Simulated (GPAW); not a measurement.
KCl (Pm-3m), treated twice.

```
K Cl
1.0
     3.83920    0.00000    0.00000
     0.00000    3.83920    0.00000
     0.00000    0.00000    3.83920
K Cl
1 1
Direct
  0.00000 0.00000 0.00000
  0.50000 0.50000 0.50000
```

The cell and positions are those that the Materials Project relaxed with its own functionals (PBE, PBE+U or r2SCAN), kept fixed. This is not the form that KCl usually takes at ambient conditions.

The first (GPAW, G0W0 on LDA, PAW, 4×4×4 mesh, 168 bands, screening to 120 eV, Godby-Needs plasmon pole) moved the gap on the mesh from 4.37 eV to 7.23 eV.

What gap does the second give (GPAW, one-shot PBE0 on LDA, PAW, 4×4×4 mesh, static)?

6.93 eV, that is −0.30 eV from the first. A hybrid holds a fixed share of exchange, and no screening is computed.

The 4×4×4 mesh is coarse for this cell, which bears on the long-range parts of exchange and screening.

Wall times in the study that this comes from, which may hold more runs than are used here (GPAW, KCl, 2 atoms, cutoff 450 eV), all on 4 MPI ranks of Arm Neoverse V1, shared host:

| run | level | k-mesh | bands | screening cutoff | frequencies | wall time |
| --- | --- | --- | --- | --- | --- | --- |
| SCF | LDA | 6×6×6 | – | – | – | 4.9 s |
| states at fixed density | LDA | 4×4×4 | 373 | – | – | 11 s |
| G0W0 | LDA | 4×4×4 | 168 | 120 eV | plasmon pole | 34 s |
| hybrid levels | PBE0 on LDA | 4×4×4 | – | – | – | 3.7 s |

Each time is that of one step. Some steps read the files of earlier runs, which need not all be listed here.

[Paths, hosts, dates, memory and timing lines, banners, echoed tables and standing remarks are left out of the program output.]

[Logs are printed without paths, hosts, clocks, repeated set-up lines and the standing remarks that a program may print on its own settings, such as how far it seeks lower states.]

[Runs of the session that timed out or met a known fault of the program may be left out.]

[Hosts, paths, dates, database ids (printed as entryN), source tags and the programs' standing remarks are cut or masked in the printed files.]
